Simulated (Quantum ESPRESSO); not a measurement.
# ZrO2 (Cubic zirconia): the gap against the share of exact exchange, part 3 of 3

How does the gap of ZrO2 (Cubic zirconia) depend on the share of exact exchange in a hybrid functional?

Quantum ESPRESSO 7.5; DFT PBE, scalar-relativistic, plane waves, PseudoDojo norm-conserving pseudopotentials, table sr-pbe-0.4.1-standard (the session's first sound run).

So far. Step 6 (Hybrid run, α = 0.15): At α = 0.15 the gap is 4.446 eV, +353 meV from α = 0.1.

The database entry behind the starting cell differs from later determinations by our own check (about 0.5 % short), so it need not match the best structure at ambient conditions.

**7. Hybrid run, α = 0.2**

Level of this step: DFT HSE-type hybrid, scalar-relativistic, plane waves, PseudoDojo norm-conserving pseudopotentials, table sr-pbe-0.4.1-standard (Quantum ESPRESSO).

The geometry of step 6 again, with the exact exchange changed.

Input file scf.in:

```
&CONTROL
  calculation = 'scf'
  prefix      = 'x'
  outdir      = './tmp'
  pseudo_dir  = './pseudo'
  tprnfor     = .false.
  tstress     = .false.
/
&SYSTEM
  ibrav        = 0
  nat          = 3
  ntyp         = 2
  ecutwfc      = 84.0
  input_dft    = 'hse'
  occupations  = 'fixed'
  nbnd         = 14
  nqx1         = 2
  nqx2         = 2
  nqx3         = 2
  ecutfock     = 126
  exx_fraction = 0.2
/
&ELECTRONS
  conv_thr         = 1.0d-08
  mixing_beta      = 0.7
  electron_maxstep = 100
/
ATOMIC_SPECIES
 Zr     91.2240  Zr.upf
 O      15.9990  O.upf
CELL_PARAMETERS angstrom
     0.000000000    2.535000000    2.535000000
     2.535000000    0.000000000    2.535000000
     2.535000000    2.535000000    0.000000000
ATOMIC_POSITIONS crystal
 Zr     0.000000000   0.000000000   0.000000000
 O      0.250000000   0.250000000   0.250000000
 O      0.750000000   0.750000000   0.750000000
K_POINTS automatic
 4 4 4 0 0 0
```

On the command line:

```sh
> OMP_NUM_THREADS=1 mpirun -n 4 pw.x -nk 4 -in scf.in > scf.out
```

The log of the run:

```text
[banner, memory and clock lines left out]
Program PWSCF v.7.5

     IMPORTANT: XC functional enforced from input :
     Exchange-correlation= HSE
                           (   1   4  12   4   0   0   0)
     EXX-fraction              =        0.25
     Any further DFT definition will be discarded
     Please, verify this is what you really want

     EXX fraction changed:   0.20
     Message from routine setup :
     BEWARE: nonlinear core correction is not consistent with hybrid XC
[...]
estimated scf accuracy    <          2.2E-10 Ry

     convergence has been achieved in   3 iterations

     Using ACE for calculation of exact exchange
     ACE projected onto    14 (nbndproj) and applied to    14 (nbnd) bands

!!   total energy              =    -165.86571198 Ry
     Harris-Foulkes estimate   =    -165.86571198 Ry
     est. exchange err (dexx)  =          5.9E-09 Ry
     - averaged Fock potential =       8.48151720 Ry
     + Fock energy (ACE)       =      -4.24076653 Ry

     EXX self-consistency reached

     XML data file, charge density, pseudopotentials, collected wavefunctions
```

Elapsed: 11 s, on 4 MPI ranks of Arm Neoverse V2, shared host; peak memory 0.2 GiB; 43 s of CPU time.

At α = 0.2 the gap is 4.803 eV, +358 meV from α = 0.15.

**8. Hybrid run, α = 0.25**

The geometry of step 7 again, with the exact exchange changed.

Changes to scf.in since step 7:

```diff
@@ -20,3 +20,3 @@
   ecutfock     = 126
-  exx_fraction = 0.2
+  exx_fraction = 0.25
 /
```

The log of the run:

```text
[banner, memory and clock lines left out]
Program PWSCF v.7.5

     IMPORTANT: XC functional enforced from input :
     Exchange-correlation= HSE
                           (   1   4  12   4   0   0   0)
     EXX-fraction              =        0.25
     Any further DFT definition will be discarded
     Please, verify this is what you really want

     EXX fraction changed:   0.25
     Message from routine setup :
     BEWARE: nonlinear core correction is not consistent with hybrid XC
[...]
estimated scf accuracy    <          7.0E-09 Ry

     convergence has been achieved in   2 iterations

     Using ACE for calculation of exact exchange
     ACE projected onto    14 (nbndproj) and applied to    14 (nbnd) bands

!!   total energy              =    -165.38141478 Ry
     Harris-Foulkes estimate   =    -165.38141478 Ry
     est. exchange err (dexx)  =          1.4E-09 Ry
     - averaged Fock potential =      10.60524756 Ry
     + Fock energy (ACE)       =      -5.30262157 Ry

     EXX self-consistency reached

     XML data file, charge density, pseudopotentials, collected wavefunctions
```

It took 12 s on 4 MPI ranks; peak memory 0.2 GiB.

At α = 0.25 the gap is 5.165 eV, +361 meV from α = 0.2.

**9. Hybrid run, α = 0.3**

Against step 8, at the same geometry, the exact exchange changes.

Changes to scf.in since step 8:

```diff
@@ -20,3 +20,3 @@
   ecutfock     = 126
-  exx_fraction = 0.25
+  exx_fraction = 0.3
 /
```

The log of the run:

```text
[banner, memory and clock lines left out]
Program PWSCF v.7.5

     IMPORTANT: XC functional enforced from input :
     Exchange-correlation= HSE
                           (   1   4  12   4   0   0   0)
     EXX-fraction              =        0.25
     Any further DFT definition will be discarded
     Please, verify this is what you really want

     EXX fraction changed:   0.30
     Message from routine setup :
     BEWARE: nonlinear core correction is not consistent with hybrid XC
[...]
estimated scf accuracy    <          3.0E-09 Ry

     convergence has been achieved in   1 iterations

     Using ACE for calculation of exact exchange
     ACE projected onto    14 (nbndproj) and applied to    14 (nbnd) bands

!!   total energy              =    -164.89804046 Ry
     Harris-Foulkes estimate   =    -164.89804046 Ry
     est. exchange err (dexx)  =          1.1E-09 Ry
     - averaged Fock potential =      12.73027320 Ry
     + Fock energy (ACE)       =      -6.36514859 Ry

     EXX self-consistency reached

     XML data file, charge density, pseudopotentials, collected wavefunctions
```

Wall time 13 s (4 MPI ranks); peak memory 0.2 GiB.

At α = 0.3 the gap is 5.531 eV, +366 meV from α = 0.25.

**10. Hybrid run, α = 0.35**

The geometry of step 9 again, with the exact exchange changed.

Changes to scf.in since step 9:

```diff
@@ -20,3 +20,3 @@
   ecutfock     = 126
-  exx_fraction = 0.3
+  exx_fraction = 0.35
 /
```

The log of the run:

```text
[banner, memory and clock lines left out]
Program PWSCF v.7.5

     IMPORTANT: XC functional enforced from input :
     Exchange-correlation= HSE
                           (   1   4  12   4   0   0   0)
     EXX-fraction              =        0.25
     Any further DFT definition will be discarded
     Please, verify this is what you really want

     EXX fraction changed:   0.35
     Message from routine setup :
     BEWARE: nonlinear core correction is not consistent with hybrid XC
[...]
estimated scf accuracy    <          8.0E-09 Ry

     convergence has been achieved in   1 iterations

     Using ACE for calculation of exact exchange
     ACE projected onto    14 (nbndproj) and applied to    14 (nbnd) bands

!!   total energy              =    -164.41557079 Ry
     Harris-Foulkes estimate   =    -164.41557079 Ry
     est. exchange err (dexx)  =          5.2E-09 Ry
     - averaged Fock potential =      14.85642905 Ry
     + Fock energy (ACE)       =      -7.42823748 Ry

     EXX self-consistency reached

     XML data file, charge density, pseudopotentials, collected wavefunctions
```

It took 13 s on 4 MPI ranks; peak memory 0.2 GiB.

At α = 0.35 the gap is 5.901 eV, +370 meV from α = 0.3.

**11. Hybrid run, α = 0.4**

The geometry of step 10 again, with the exact exchange changed.

Changes to scf.in since step 10:

```diff
@@ -20,3 +20,3 @@
   ecutfock     = 126
-  exx_fraction = 0.35
+  exx_fraction = 0.4
 /
```

The log of the run:

```text
[banner, memory and clock lines left out]
Program PWSCF v.7.5

     IMPORTANT: XC functional enforced from input :
     Exchange-correlation= HSE
                           (   1   4  12   4   0   0   0)
     EXX-fraction              =        0.25
     Any further DFT definition will be discarded
     Please, verify this is what you really want

     EXX fraction changed:   0.40
     Message from routine setup :
     BEWARE: nonlinear core correction is not consistent with hybrid XC
[...]
estimated scf accuracy    <          3.8E-11 Ry

     convergence has been achieved in   3 iterations

     Using ACE for calculation of exact exchange
     ACE projected onto    14 (nbndproj) and applied to    14 (nbnd) bands

!!   total energy              =    -163.93398798 Ry
     Harris-Foulkes estimate   =    -163.93398798 Ry
     est. exchange err (dexx)  =          9.8E-09 Ry
     - averaged Fock potential =      16.98365047 Ry
     + Fock energy (ACE)       =      -8.49184291 Ry

     EXX self-consistency reached

     XML data file, charge density, pseudopotentials, collected wavefunctions
```

Elapsed: 14 s, on 4 MPI ranks; peak memory 0.2 GiB.

At α = 0.4 the gap is 6.274 eV, +373 meV from α = 0.35.

**12. Hybrid run, α = 0.45**

The geometry of step 11 again, with the exact exchange changed.

Changes to scf.in since step 11:

```diff
@@ -20,3 +20,3 @@
   ecutfock     = 126
-  exx_fraction = 0.4
+  exx_fraction = 0.45
 /
```

The log of the run:

```text
[banner, memory and clock lines left out]
Program PWSCF v.7.5

     IMPORTANT: XC functional enforced from input :
     Exchange-correlation= HSE
                           (   1   4  12   4   0   0   0)
     EXX-fraction              =        0.25
     Any further DFT definition will be discarded
     Please, verify this is what you really want

     EXX fraction changed:   0.45
     Message from routine setup :
     BEWARE: nonlinear core correction is not consistent with hybrid XC
[...]
estimated scf accuracy    <          6.6E-09 Ry

     convergence has been achieved in   1 iterations

     Using ACE for calculation of exact exchange
     ACE projected onto    14 (nbndproj) and applied to    14 (nbnd) bands

!!   total energy              =    -163.45327467 Ry
     Harris-Foulkes estimate   =    -163.45327468 Ry
     est. exchange err (dexx)  =          7.5E-09 Ry
     - averaged Fock potential =      19.11206470 Ry
     + Fock energy (ACE)       =      -9.55605892 Ry

     EXX self-consistency reached

     XML data file, charge density, pseudopotentials, collected wavefunctions
```

Elapsed: 14 s, on 4 MPI ranks; peak memory 0.2 GiB; 57 s of CPU time.

At α = 0.45 the gap is 6.652 eV, +377 meV from α = 0.4.

**13. What came out**

```yaml
alpha_0p01: gap 3.467 eV
alpha_0p05: gap 3.743 eV
alpha_0p1: gap 4.092 eV
alpha_0p15: gap 4.446 eV
alpha_0p2: gap 4.803 eV
alpha_0p25: gap 5.165 eV
alpha_0p3: gap 5.531 eV
alpha_0p35: gap 5.901 eV
alpha_0p4: gap 6.274 eV
alpha_0p45: gap 6.652 eV
```

What this shows: The gap grows almost linearly with the share α of exact exchange: E_g = 3.37 eV + 7.24 eV · α, with a largest miss of 23 meV. The exchange is screened beyond 1/ω with ω = 0.106 per bohr, so only its short-range part is mixed in. The gap is read on the 4×4×4 mesh, with exchange summed on 2×2×2 points; an extremum off the mesh would lower it, and a coarse exchange sum shifts gap and slope. Total energies of these runs are not comparable with the semilocal one. The pseudopotentials and their core corrections were made with PBE. Spin–orbit coupling is left out.

[Launcher and loader lines and one remark on files are left out of these logs.]

[Logs are printed without paths, hosts, clocks, repeated set-up lines and the standing remarks that a program may print on its own settings, such as how far it seeks lower states.]

[Hosts, paths, dates, database ids (printed as entryN), source tags and the programs' standing remarks are cut or masked in the printed files.]
